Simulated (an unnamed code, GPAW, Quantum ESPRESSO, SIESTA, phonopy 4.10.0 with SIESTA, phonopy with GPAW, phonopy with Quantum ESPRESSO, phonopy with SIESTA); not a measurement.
# ZnSe (Stilleite): modes at Γ in several programs, part 2 of 2

Is this structure of ZnSe (Stilleite) stable at the zone centre, and do the programs agree?

Quantum ESPRESSO 7.5; DFT LDA, plane waves, GBRV ultrasoft pseudopotentials (first level; the others are named where they enter).

So far, highest optical zone-centre mode (no LO-TO term) (cm⁻¹): step 5 (force constants by phonopy, Quantum ESPRESSO LDA (own cell)) 218; step 8 (from forces to phonons, GPAW LDA (own cell)) 219.

## (10) The level's own cell, SIESTA LDA DZP (continued)

Relaxation path:

| step | energy less that of the first step (eV) | largest force (eV/Å) | volume (Å³) |
| --- | --- | --- | --- |
| 1 | 0.0000 | 0.0008 | 43.23 |
| 2 | -0.0002 | 0.0006 | 43.31 |
| 3 | -0.0006 | 0.0006 | 43.59 |

| conventional cell, symmetrised | before | after | change |
| --- | --- | --- | --- |
| a (Å) | 5.571 | 5.587 | +0.3 % |
| b (Å) | 5.571 | 5.587 | +0.3 % |
| c (Å) | 5.571 | 5.587 | +0.3 % |
| volume (Å³/atom) | 21.62 | 21.79 | +0.8 % |

Final coordinates:

```cif
data_structure
_symmetry_space_group_name_H-M 'P 1'
_symmetry_Int_Tables_number 1
_cell_length_a 3.9503
_cell_length_b 3.9503
_cell_length_c 3.9503
_cell_angle_alpha 60.000
_cell_angle_beta 60.000
_cell_angle_gamma 60.000
_cell_volume 43.59
loop_
_atom_site_label
_atom_site_type_symbol
_atom_site_fract_x
_atom_site_fract_y
_atom_site_fract_z
_atom_site_occupancy
Zn1 Zn 0.00000 0.00000 0.00000 1
Se2 Se 0.25000 0.25000 0.25000 1
```

Numbers from this step:

```
volume per atom : 21.79 Å³
```

Its volume is 0.8 % above that of the first level.

## (11) Displaced cells, SIESTA LDA DZP (own cell)

Input file forces.py:

```python
import os
import numpy as np
from ase.io import read, write
from ase.units import Rydberg
from ase.calculators.siesta import Siesta
from ase.calculators.siesta.parameters import Species
from glob import glob

def calculator(label):
    return Siesta(label='siesta', directory=label, command='mpirun -n 4 siesta < PREFIX.fdf > PREFIX.out', xc='PW92', basis_set='DZP',
                  energy_shift=0.005 * Rydberg, mesh_cutoff=800 * Rydberg, spin='non-polarized', pseudo_path=os.path.abspath('pseudo'), symlink_pseudos=True,
                  species=[Species(symbol=e, basis_set='DZP', pseudopotential=e + '.psml') for e in ['Zn', 'Se']],
                  fdf_arguments={'kgrid.MonkhorstPack': ['8 0 0 0.0', '0 8 0 0.0', '0 0 8 0.0'], 'SCF.DM.Tolerance': 1e-6, 'MaxSCFIterations': 200, 'SCF.MustConverge': True,
                                 'ElectronicTemperature': '0.01 eV', 'SCF.Mixer.Weight': 0.2, 'SCF.Mixer.History': 8, 'Diag.ParallelOverK': True,
                                 'Grid.CellSampling': ['0.5 0.5 0.0', '0.5 0.0 0.5', '0.0 0.5 0.5']})

forces = []
for name in sorted(glob('POSCAR-*')):
    atoms = read(name, format='vasp')
    atoms.calc = calculator(name.replace('POSCAR', 'disp'))
    forces.append(atoms.get_forces())
    print(name, 'energy', round(atoms.get_potential_energy(), 6), 'eV  largest force', round(float(abs(forces[-1]).max()), 5), 'eV/A', flush=True)
np.save('forces.npy', np.array(forces))
```

Input file POSCAR:

```
Zn Se
 1.0000000000000000
     0.0000000000000000    2.7932609000000035    2.7932609000000022
     2.7932609000000004    0.0000000000000000    2.7932609000000013
     2.7932609000000004    2.7932609000000030    0.0000000000000000
 Zn  Se 
   1   1
Direct
  0.0000000000000000  0.0000000000000000  0.0000000000000000
  0.2500000000000001  0.2500000000000000  0.2500000000000000
```

Input file displace.py:

```python
import phonopy
from phonopy.interface.calculator import read_crystal_structure, write_supercells_with_displacements

cell, info = read_crystal_structure('POSCAR', interface_mode='vasp')
ph = phonopy.Phonopy(cell, supercell_matrix=[1, 1, 1], primitive_matrix='P')
ph.generate_displacements(distance=0.02)
write_supercells_with_displacements('vasp', ph.supercell, ph.supercells_with_displacements)
ph.save('phonopy_disp.yaml')
print(len(ph.supercells_with_displacements), 'displaced supercells of', len(ph.supercell), 'atoms')
```

Launch:

```console
> python displace.py
> python forces.py
```

Worked out from the results:

| Property | Result |
| --- | --- |
| net force left over, by displaced cell | 0.00146, 2.90e-4 eV/Å |

The largest force component is 0.10 eV/Å.

## (12) From forces to phonons, SIESTA LDA DZP (own cell)

Input file phonons.py:

```python
import numpy as np
import phonopy

ph = phonopy.load('phonopy_disp.yaml', produce_fc=False, is_nac=False)
f = np.load('forces.npy')
ph.forces = f - f.mean(axis=1, keepdims=True)
ph.produce_force_constants()
ph.symmetrize_force_constants()
ph.run_qpoints([[0, 0, 0]])
print('THz', np.round(ph.qpoints.frequencies[0], 3))
ph.set_irreps([0, 0, 0], degeneracy_tolerance=0.05)
ph.show_irreps()
```

Launch:

```console
> python phonons.py
```

Worked out from the results:

```
highest optical zone-centre mode (no LO-TO term) : 235.2 cm⁻¹
lowest optical zone-centre mode                  : 235.2 cm⁻¹
```

No LO-TO term; unit eigenvectors of the mass-weighted matrix. The modes at Γ (shares of kinetic energy by element, %):

| mode | frequency (cm⁻¹) | symmetry | Zn % | Se % |
| --- | --- | --- | --- | --- |
| 1 | 0.0 | T2 | 45 | 55 |
| 2 | 0.0 | T2 | 45 | 55 |
| 3 | 0.0 | T2 | 45 | 55 |
| 4 | 235.2 | T2 | 55 | 45 |
| 5 | 235.2 | T2 | 55 | 45 |
| 6 | 235.2 | T2 | 55 | 45 |

The highest optical mode goes from 218 cm⁻¹ in the first level to 235 cm⁻¹, in a cell 0.8 % larger.

## (13) Side by side: Quantum ESPRESSO LDA GBRV ultrasoft 45 (own cell) and SIESTA LDA DZP (own cell)

Worked out from the results:

```yaml
root_mean_square_difference: 17.02 cm⁻¹
largest_difference: 17.02 cm⁻¹
```

Optical modes, paired by symmetry label. Frequencies side by side, by row:

| q (reciprocal lattice) | mode | Quantum ESPRESSO LDA GBRV ultrasoft 45 (own cell) (cm⁻¹) | SIESTA LDA DZP (own cell) (cm⁻¹) |
| --- | --- | --- | --- |
| 0 0 0 | 4 | 218.2 | 235.2 |
| 0 0 0 | 5 | 218.2 | 235.2 |
| 0 0 0 | 6 | 218.2 | 235.2 |

The largest difference on the solved modes is 17.0 cm⁻¹, 7.8 % of the first level's highest frequency, on a mode that goes from 218 to 235 cm⁻¹.

## (14) The ladder

Results are set side by side.

Optical modes at the zone centre, no LO-TO term. Levels:

| level | volume (Å³/atom) | highest (cm⁻¹) | median (cm⁻¹) | lowest optical (cm⁻¹) | imaginary modes |
| --- | --- | --- | --- | --- | --- |
| Quantum ESPRESSO LDA GBRV ultrasoft 45 (own cell) | 21.62 | 218.2 | 218.2 | 218.2 | 0 |
| GPAW LDA 600 (own cell) | 21.49 | 218.7 | 218.7 | 218.7 | 0 |
| SIESTA LDA DZP (own cell) | 21.79 | 235.2 | 235.2 | 235.2 | 0 |

The highest mode spans 218.2 to 235.2 cm⁻¹ over the rows.

## (15) Results

| Property | Result |
| --- | --- |
| space group after relaxation | F-43m |
| highest and lowest optical mode, Quantum ESPRESSO LDA GBRV ultrasoft 45 (own cell) | 218 and 218 cm⁻¹ |
| highest and lowest optical mode, GPAW LDA 600 (own cell) | 219 and 219 cm⁻¹ |
| highest and lowest optical mode, SIESTA LDA DZP (own cell) | 235 and 235 cm⁻¹ |
| highest optical zone-centre mode (no LO-TO term) (first level) | 218.2 cm⁻¹ |

With Quantum ESPRESSO LDA the optical modes of ZnSe (Stilleite) at the zone centre lie at 218 cm⁻¹, so it is stable at Γ. Without the LO-TO term the highest polar mode is the transverse one. Each in its own relaxed cell, GPAW LDA 600 misses Quantum ESPRESSO LDA GBRV ultrasoft 45 by 0.22 %, and SIESTA LDA DZP, the farthest, misses it by 7.8 % of its highest frequency (root mean square). GPAW LDA 600 (own cell) and SIESTA LDA DZP (own cell) stand 7.6 % apart by the same measure. Where modes are paired by rank, a crossing of modes can hide larger changes than these shares show. No row of the table has an imaginary mode at the zone centre; other wavevectors were not solved. No LO-TO term was added to the displaced-cell results, so polar modes near Γ lack their splitting. These are harmonic frequencies at zero temperature: anharmonic shifts and linewidths and thermal expansion are left out. The unnamed code's run uses PAW files made for PBE under another functional.

[Host names and launcher messages were left out of these logs when they were recorded.]

[Logs are printed without paths, hosts, clocks, repeated set-up lines and the standing remarks that a program may print on its own settings, such as how far it seeks lower states.]

[Hosts, paths, dates, database ids (printed as entryN), source tags and the programs' standing remarks are cut or masked in the printed files.]
